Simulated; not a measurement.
## RbBr (Fm-3m): from the cell to its phonons

How does RbBr (Fm-3m) vibrate, and is this structure a minimum?

Calculated with an electronic-structure code; DFT PBE, scalar-relativistic, plane waves, PAW.

The database entry behind the starting cell differs from later determinations by our own check (about 0.5 % short), so it need not match the best structure at ambient conditions.

### 1. The structure

The structure is cubic, space group Fm-3m (No. 225). Conventional cell: a = 6.854 Å, b = 6.854 Å, c = 6.854 Å, α = 90.00°, β = 90.00°, γ = 90.00°. Nearest to Rb lie 6 Br at 3.43 Å. Br has 6 Rb at 3.43 Å nearest. Farther neighbours and most contacts between anions are not listed.

### 2. Relaxation

Harmonic phonons are second derivatives at a point where the forces vanish, and they are wanted at zero stress, so atoms and cell are relaxed first.

The input, input.yaml:

```yaml
crystal:
  lattice:
    - [0.0, 3.427, 3.427]
    - [3.427, 0.0, 3.427]
    - [3.427, 3.427, 0.0]
  atoms:
    - { symbol: Rb, position: [0.0, 0.0, 0.0] }
    - { symbol: Br, position: [0.5, 0.5, 0.5] }
kpoints:
  mp_grid: { grid: [6, 6, 6] }
hamiltonian:
  xc: pbe
scf:
  occupations: { method: gaussian, width: 0.02 }
output:
  forces: true
  stress: true
  eigenvalues: true
relax:
  adjacent_minimum: "off"
  f_tol: 0.005
  max_steps: 80
  cell: { stress_tol: 0.05 }
```

On the command line:

```
dft run input.yaml --threads 4 --pin off --max-ram 7168MiB --backend cpu --events-out ev --progress --plain --runs-dir out
```

Numbers of over 12 decimals in the logs are rounded to 6 here.

The program printed:

```text
Engine: dft, aarch64-unknown-linux-gnu
Pseudopotentials: kind: paw
Pseudopotential: Rb, paw, valence charge 9, recommended cutoff 420 eV (normal), Rb.paw
Pseudopotential: Br, paw, valence charge 7, recommended cutoff 420 eV (normal), Br.paw
Functional definition: PBE
  parameter kappa = 0.804
  parameter beta = 0.066725
  exchange = pbe_x(kappa = kappa, mu = beta*pi^2/3)
  correlation = pbe_c(beta = beta)
Crystal: 2 atoms, lattice volume = 80.496 Å³
Basis set: ecut = 420 eV, 1591 PW (Γ), exchange–correlation on 72×72×72 points (8 copies of the dense FFT grid, shifted against one another)
Bands: 12, of which v1, the nominal top of the filled ones, is band 8 counted from 1 (7 counted from 0)
Symmetry: 48 space group operations
Space group: Fm-3m (ITA 225), of the structure as read, at distance tolerance 4.3e-5 Å
k-points: 16 of 216
Non-local potential: Rb, projectors of the file, l = 0: 3, l = 1: 2, l = 2: 2
Non-local potential: Br, projectors of the file, l = 0: 2, l = 1: 2, l = 2: 2
PAW form: soft (Blöchl's): semilocal exchange-correlation on the pseudo side does not see the compensation charge
PAW one-centre angular grid: Rb, 110 points (default); XC on 64 Gauss nodes
PAW one-centre angular grid: Br, 110 points (default); XC on 64 Gauss nodes
Initial density: superposition of atomic densities (neutral atoms: chi_scale 0, normalization atom), corrected by the library's trained network
Initial wavefunctions: pseudopotential atomic-orbital guess
Functional: x = pbe(κ = 0.804, μ = 0.219515), c = pbe(β = 0.066725)
SCF iter   1: F=—  HF=-6054.053069 eV  |F-HF|=—  |Δ(HF+E_count)|=         —  Δρ=2.24e-4  dr2=6.14e-5  ethr=1.77e-3  ⟨swp⟩=8.2  Hψ=1386  notcnv=0
preconditioner: auto → none  [insulator: Δε(μ)=4.357 eV  Ē_g=13.347 eV  σ=0.020 eV  W_gap=1.00  n_scr=14 (ndim 8)  ℏωp=15.5 eV  f_vac=0.082  D(μ)=0.00/eV (n_scr^D=0)  ε∞_Penn≈2.3]
SCF iter   2: F=—  HF=-6054.053320 eV  |F-HF|=—  |Δ(HF+E_count)|=   2.52e-4  Δρ=8.16e-5  dr2=4.68e-6  ethr=3.84e-7  ⟨swp⟩=3.4  Hψ=608  notcnv=0
SCF iter   3: F=—  HF=-6054.053339 eV  |F-HF|=—  |Δ(HF+E_count)|=   1.88e-5  Δρ=2.59e-5  dr2=2.89e-7  ethr=2.92e-8  ⟨swp⟩=2.0  Hψ=304  notcnv=0
SCF iter   4: F=—  HF=-6054.053341 eV  |F-HF|=—  |Δ(HF+E_count)|=   2.06e-6  Δρ=1.00e-5  dr2=1.32e-7  ethr=1.80e-9  ⟨swp⟩=2.0  Hψ=304  notcnv=0
iter 5 did not close the SCF: its close was put off for the readings that it lacked (scf_convergence_deferred on its scf_iter line)
SCF iter   5: F=-6054.053341 eV  HF=-6054.053341 eV  |F-HF|=4.56e-9  |Δ(HF+E_count)|=   8.42e-8  Δρ=8.85e-7  dr2=4.73e-10  ethr=8.24e-10  ⟨swp⟩=2.0  Hψ=300  notcnv=0
SCF iter   6: F=-6054.053341 eV  HF=-6054.053341 eV  |F-HF|=4.55e-11  |Δ(HF+E_count)|=   5.09e-9  Δρ=1.32e-7  dr2=2.06e-11  ethr=2.95e-12  ⟨swp⟩=1.7  Hψ=595  notcnv=0
SCF 1 converged in 6 iterations: F = -6054.053341 eV  dr2 = 2.06e-11
  greatest PAW one-centre occupation: 0.973 electrons in one spin orbital (limit 2), on the Rb atom at site 0 (counted from 0), in its partial waves of l = 0
relax step   1: F+E_penalty+E_count = -6054.05334143 eV  Δ(F+E_penalty+E_count) = +0.000e0 eV  max|allowed force component| = 1.034e-29 eV/Å  Δτ_max = 0.0000 Å  P = +1.001 GPa  Ω = 80.496 Å³  (6 SCF iters, dr2 threshold 1.00e-7 eV, accepted)
Crystal: 2 atoms, lattice volume = 83.078 Å³
Basis set: ecut = 420 eV, 1639 PW (Γ), exchange–correlation on 72×72×72 points (8 copies of the dense FFT grid, shifted against one another)
Initial density: handed on by an earlier stage of this run
Initial wavefunctions: those handed on with the density
iter 1 solved again at ethr=4.31e-6 eV; its pass at ethr=3.10e-3 eV (dr2=6.90e-4 eV) is discarded
SCF iter   1: F=—  HF=-6054.065578 eV  |F-HF|=—  |Δ(HF+E_count)|=         —  Δρ=5.38e-4  dr2=6.95e-4  ethr=4.31e-6  ⟨swp⟩=2.0  Hψ=1611  notcnv=0
preconditioner: auto → none  [insulator: Δε(μ)=4.318 eV  Ē_g=13.291 eV  σ=0.020 eV  W_gap=1.00  n_scr=14 (ndim 8)  ℏωp=15.2 eV  f_vac=0.089  D(μ)=0.00/eV (n_scr^D=0)  ε∞_Penn≈2.3]
SCF iter   2: F=—  HF=-6054.065345 eV  |F-HF|=—  |Δ(HF+E_count)|=   2.33e-4  Δρ=2.73e-4  dr2=6.79e-5  ethr=4.31e-6  ⟨swp⟩=2.5  Hψ=326  notcnv=0
SCF iter   3: F=—  HF=-6054.065354 eV  |F-HF|=—  |Δ(HF+E_count)|=   8.72e-6  Δρ=1.13e-4  dr2=1.14e-5  ethr=4.25e-7  ⟨swp⟩=2.5  Hψ=296  notcnv=0
SCF iter   4: F=—  HF=-6054.065362 eV  |F-HF|=—  |Δ(HF+E_count)|=   8.58e-6  Δρ=1.36e-5  dr2=2.68e-7  ethr=7.10e-8  ⟨swp⟩=2.9  Hψ=323  notcnv=0
SCF iter   5: F=-6054.065363 eV  HF=-6054.065363 eV  |F-HF|=3.17e-8  |Δ(HF+E_count)|=   3.40e-7  Δρ=3.74e-6  dr2=1.20e-8  ethr=1.25e-9  ⟨swp⟩=6.9  Hψ=1017  notcnv=0
SCF 2 converged in 5 iterations: F = -6054.065363 eV  dr2 = 1.20e-8
relax step   2: F+E_penalty+E_count = -6054.06536270 eV  Δ(F+E_penalty+E_count) = -1.202e-2 eV  max|allowed force component| = 3.215e-29 eV/Å  Δτ_max = 0.0000 Å  P = +0.514 GPa  Ω = 83.078 Å³  energy of the carried Pulay correction = -7.291e-5 eV  (5 SCF iters, dr2 threshold 2.00e-7 eV, accepted)
Crystal: 2 atoms, lattice volume = 85.990 Å³
Basis set: ecut = 420 eV, 1687 PW (Γ), exchange–correlation on 72×72×72 points (8 copies of the dense FFT grid, shifted against one another)
iter 1 solved again at ethr=4.76e-6 eV; its pass at ethr=3.10e-3 eV (dr2=7.61e-4 eV) is discarded
SCF iter   1: F=—  HF=-6054.070649 eV  |F-HF|=—  |Δ(HF+E_count)|=         —  Δρ=6.00e-4  dr2=9.00e-4  ethr=4.76e-6  ⟨swp⟩=2.0  Hψ=1572  notcnv=0
preconditioner: auto → none  [insulator: Δε(μ)=4.239 eV  Ē_g=13.221 eV  σ=0.020 eV  W_gap=1.00  n_scr=14 (ndim 8)  ℏωp=15.0 eV  f_vac=0.093  D(μ)=0.00/eV (n_scr^D=0)  ε∞_Penn≈2.3]
SCF iter   2: F=—  HF=-6054.070345 eV  |F-HF|=—  |Δ(HF+E_count)|=   3.04e-4  Δρ=2.99e-4  dr2=8.61e-5  ethr=4.76e-6  ⟨swp⟩=2.2  Hψ=347  notcnv=0
SCF iter   3: F=—  HF=-6054.070353 eV  |F-HF|=—  |Δ(HF+E_count)|=   7.70e-6  Δρ=1.25e-4  dr2=1.46e-5  ethr=5.38e-7  ⟨swp⟩=2.2  Hψ=286  notcnv=0
SCF iter   4: F=—  HF=-6054.070363 eV  |F-HF|=—  |Δ(HF+E_count)|=   1.03e-5  Δρ=1.46e-5  dr2=3.23e-7  ethr=9.15e-8  ⟨swp⟩=2.9  Hψ=321  notcnv=0
SCF iter   5: F=-6054.070363 eV  HF=-6054.070363 eV  |F-HF|=3.76e-8  |Δ(HF+E_count)|=   4.05e-7  Δρ=4.09e-6  dr2=1.45e-8  ethr=1.25e-9  ⟨swp⟩=6.9  Hψ=1033  notcnv=0
SCF 3 converged in 5 iterations: F = -6054.070363 eV  dr2 = 1.45e-8
relax step   3: F+E_penalty+E_count = -6054.07036337 eV  Δ(F+E_penalty+E_count) = -5.001e-3 eV  max|allowed force component| = 2.810e-29 eV/Å  Δτ_max = 0.0000 Å  P = +0.060 GPa  Ω = 85.990 Å³  energy of the carried Pulay correction = -1.524e-4 eV  (5 SCF iters, dr2 threshold 2.00e-7 eV, accepted)
[...]
relax step   4: F+E_penalty+E_count = -6054.07043286 eV  Δ(F+E_penalty+E_count) = -6.950e-5 eV  max|allowed force component| = 4.848e-30 eV/Å  Δτ_max = 0.0000 Å  P = +0.004 GPa  Ω = 86.390 Å³  energy of the carried Pulay correction = -1.631e-4 eV  (4 SCF iters, dr2 threshold 9.00e-9 eV, accepted)
Initial wavefunctions: pseudopotential atomic-orbital guess (no wavefunctions were taken with the density)
iter 1 solved again at ethr=3.10e-6 eV; its pass at ethr=3.10e-3 eV (dr2=4.97e-4 eV) is discarded
SCF iter   1: F=—  HF=-6054.070556 eV  |F-HF|=—  |Δ(HF+E_count)|=         —  Δρ=2.42e-5  dr2=8.79e-8  ethr=3.10e-6  ⟨swp⟩=3.2  Hψ=1891  notcnv=0
eigensolver tolerance schedule: the retry pair's looser diagonalisation over-reported the residual by 5645.81 of it (diagonalisation noise at an unbounded share of the residual, at the tolerance the schedule requests for it); recorded, not acted on — ethr = c·dr2/N_el stays at c = 1.0e-1
preconditioner: auto → none  [insulator: Δε(μ)=4.191 eV  Ē_g=13.204 eV  σ=0.020 eV  W_gap=1.00  n_scr=14 (ndim 8)  ℏωp=14.9 eV  f_vac=0.092  D(μ)=0.00/eV (n_scr^D=0)  ε∞_Penn≈2.3]
SCF iter   2: F=—  HF=-6054.070561 eV  |F-HF|=—  |Δ(HF+E_count)|=   5.22e-6  Δρ=1.27e-5  dr2=1.98e-8  ethr=5.50e-10  ⟨swp⟩=3.6  Hψ=455  notcnv=0
SCF iter   3: F=—  HF=-6054.070561 eV  |F-HF|=—  |Δ(HF+E_count)|=   1.49e-7  Δρ=3.23e-6  dr2=1.86e-9  ethr=1.24e-10  ⟨swp⟩=2.0  Hψ=304  notcnv=0
SCF iter   4: F=—  HF=-6054.070561 eV  |F-HF|=—  |Δ(HF+E_count)|=   1.15e-8  Δρ=4.33e-7  dr2=7.38e-11  ethr=1.17e-11  ⟨swp⟩=2.0  Hψ=304  notcnv=0
SCF iter   5: F=-6054.070561 eV  HF=-6054.070561 eV  |F-HF|=3.64e-12  |Δ(HF+E_count)|=  8.19e-12  Δρ=1.82e-7  dr2=1.18e-11  ethr=1.00e-12  ⟨swp⟩=7.2  Hψ=1006  notcnv=0
SCF 5 converged in 5 iterations: F = -6054.070561 eV  dr2 = 1.18e-11
relax step   5: F+E_penalty+E_count = -6054.07056089 eV  Δ(F+E_penalty+E_count) = -1.280e-4 eV  max|allowed force component| = 4.741e-30 eV/Å  Δτ_max = 0.0000 Å  P = +0.003 GPa  Ω = 86.390 Å³  stress off target by 2.60e-3 GPa  SCF on the basis re-selected at this cell (its energy is not comparable with the rows above)  (5 SCF iters)
basis re-selected at this cell: Δ(F+E_penalty+E_count) = -1.280e-4 eV, ΔP = -0.002 GPa vs the last step (what re-selecting the basis moved, of the pressure what is left beyond the Pulay correction that the steps carried, after the strain that the cell walked since its last selection, with what the two solves' SCF thresholds leave and, on support functions, any second-order correction that the steps lacked; it is no m [...]
SCF converged after 5 iterations
Free energy (F): -6054.070561 eV
Harris-Foulkes:  -6054.070561 eV  (|F-HF|=3.64e-12)
Internal energy: -6054.070561 eV  (E = F + TS)
E sigma→0 (E₀):  -6054.070561 eV
Fermi energy:    2.859571 eV
--- Per-component energies (eV) ---
  E_band       = -115.214606
  E_kinetic    = 326.593195
  E_local      = -826.927099  (includes V_loc(G=0)·N_el)
  E_nonlocal   = 243.230071
  E_hartree    = 215.981186
  E_xc         = -395.987180
  E_vxc        = -241.581403  (∫ρ·V_xc dr)
  E_paw        = -4864.554149  (= ΣΔE_a)
  E_vpaw       = -48.491763  (= ΣTr[D̂ρ^β])
  E_aug_tail   = -0.000001  (compensation charges beyond the density's cutoff)
  E_ewald      = -752.406583
  E_smearing   = -0.000000  (= −TS)
  E_closure    = 0.000000  (closes the sum)
  Σ components = -6054.070561   (vs F -6054.070561, Δ=0.00e0)
--- Forces (eV/Å), atoms counted from 1 ---
  atom   1  Rb    -0.00000000     0.00000000    -0.00000000
  atom   2  Br     0.00000000    -0.00000000     0.00000000
  max |Σ_I F_I| component: 9.45e-30 eV/Å
--- Stress (GPa, compression-positive) ---
        0.002595      -0.000000      -0.000000
       -0.000000       0.002595      -0.000000
       -0.000000      -0.000000       0.002595
  P = ⅓ Tr σ = 0.0026 GPa (0.026 kbar)
--- Band table (eV; the first three rows and the last of 16) ---
  k-point 0: bands = [... 4 lower, -7.8744, 0.7640, 0.7640, 0.7640, 4.9550, 8.0185, 8.0185, 8.0185]
  k-point 1: bands = [... 4 lower, -7.8668, 0.4975, 0.6859, 0.6859, 5.5488, 7.8743, 8.3236, 8.3236]
  k-point 2: bands = [... 4 lower, -7.8516, 0.0713, 0.5383, 0.5383, 6.7661, 7.9377, 9.1701, 9.1701]
  k-point 15: bands = [... 4 lower, -7.8797, 0.3694, 0.4042, 0.5157, 7.0712, 8.3332, 8.5713, 9.4259]
--- Relaxed structure (4 steps of the walk, 4 accepted, 1 SCFs on fresh bases) ---
  F+E_penalty+E_count = -6054.07056089 eV   max|allowed force component| = 4.741e-30 eV/Å   (the final SCF, on the basis selected at the relaxed cell)
  cell:  # Å, volume = 86.3895 Å³
    - [0, 3.508679, 3.508679]
    - [3.508679, 0, 3.508679]
    - [3.508679, 3.508679, 0]
  atoms:
    - { symbol: Rb, position: [0, 0, 0] }
    - { symbol: Br, position: [0.5, 0.5, 0.5] }
```

The job ended after 1.7 s (4 threads of Arm Neoverse V2, shared host; peak memory 0.33 GiB; 5.7 s of CPU time).

Relaxation path:

```
step  energy less that of the first step (eV)  largest force component (eV/Å)  pressure (GPa)  volume (Å³)
   1                                   0.0000                          0.0000            1.00        80.50
   2                                  -0.0120                          0.0000            0.51        83.08
   3                                  -0.0170                          0.0000            0.06        85.99
   4                                  -0.0171                          0.0000            0.00        86.39
  5*                                  -0.0172                          0.0000            0.00        86.39
```

Relaxation steps marked * repeat the geometry before them on a plane-wave basis chosen anew for their cell, so energy and pressure can jump there.

Forces are held to the 48 operations that the run works with; a distortion that breaks them can't arise in this run.

```
conventional cell, symmetrised  before  after  change
                         a (Å)   6.854  7.017  +2.4 %
                         b (Å)   6.854  7.017  +2.4 %
                         c (Å)   6.854  7.017  +2.4 %
              volume (Å³/atom)   40.25  43.19  +7.3 %
```

The relaxed structure:

```xyz
2
Lattice="0.0000 3.5087 3.5087 3.5087 0.0000 3.5087 3.5087 3.5087 0.0000" Properties=species:S:1:pos:R:3 pbc="T T T"
Rb    0.0000    0.0000    0.0000
Br    3.5087    3.5087    3.5087
```

Numbers from this step:

- pressure: 0.002595 GPa
- gap on the k-mesh: 4.191 eV
- volume per atom: 43.19 Å³
- direct gap on mesh: 4.191 eV

In this step the volume went from 40.25 to 43.19 Å³/atom.

### 3. Tight relaxation

Phonons need a cell at rest on their own settings, so the relaxation is repeated with tight tolerances on forces and stress on the k mesh and occupations of the first response run.

The input, input.yaml:

```yaml
crystal:
  lattice:
    - [0.0, 3.5086791503, 3.5086791503]
    - [3.5086791503, 0.0, 3.5086791503]
    - [3.5086791503, 3.5086791503, 0.0]
  atoms:
    - { symbol: Rb, position: [0.0, 0.0, 0.0] }
    - { symbol: Br, position: [0.5, 0.5, 0.5] }
kpoints:
  mp_grid: { grid: [8, 8, 8] }
hamiltonian:
  xc: pbe
scf:
  occupations: { method: fixed }
output:
  forces: true
  stress: true
  eigenvalues: true
relax:
  adjacent_minimum: "off"
  f_tol: 0.001
  max_steps: 60
  cell: { stress_tol: 0.01 }
```

The program printed:

```text
[...]
Crystal: 2 atoms, lattice volume = 86.390 Å³
Basis set: ecut = 420 eV, 1687 PW (Γ), exchange–correlation on 72×72×72 points (8 copies of the dense FFT grid, shifted against one another)
Bands: 12, of which v1, the nominal top of the filled ones, is band 8 counted from 1 (7 counted from 0)
Symmetry: 48 space group operations
[...]
k-points: 29 of 512
[...]
k-point 28: bands = [... 4 lower, -7.8632, 0.3388, 0.4362, 0.4362, 7.7671, 7.7671, 8.7336, 9.0936]
--- Relaxed structure (1 steps of the walk, 1 accepted, 1 SCFs on fresh bases) ---
[...]
cell:  # Å, volume = 86.3895 Å³
    - [0.0, 3.5086791503, 3.5086791503]
    - [3.5086791503, 0.0, 3.5086791503]
    - [3.5086791503, 3.5086791503, 0.0]
  atoms:
    - { symbol: Rb, position: [0.0, 0.0, 0.0] }
    - { symbol: Br, position: [0.5, 0.5, 0.5] }
[key lines of the parts left out:]
SCF converged after 5 iterations
Free energy (F): -6054.070563 eV
Fermi energy:    0.764038 eV
P = ⅓ Tr σ = 0.0026 GPa (0.026 kbar)
```

It took 1.2 s on 4 threads; peak memory 0.34 GiB.

Little changed from the start: no atom moved by 0.005 Å and no cell edge by 0.1 %.

Numbers from this step:

- pressure: 0.002574 GPa

The forces vanish by symmetry and the pressure is 0.003 GPa, within the tolerances set. The cell now holds 43.19 Å³/atom.

[end of part 1 of 2]

[Logs are printed without paths, hosts, clocks, repeated set-up lines and the standing remarks that a program may print on its own settings, such as how far it seeks lower states.]

[Hosts, paths, dates, database ids (printed as entryN), source tags and the programs' standing remarks are cut or masked in the printed files.]
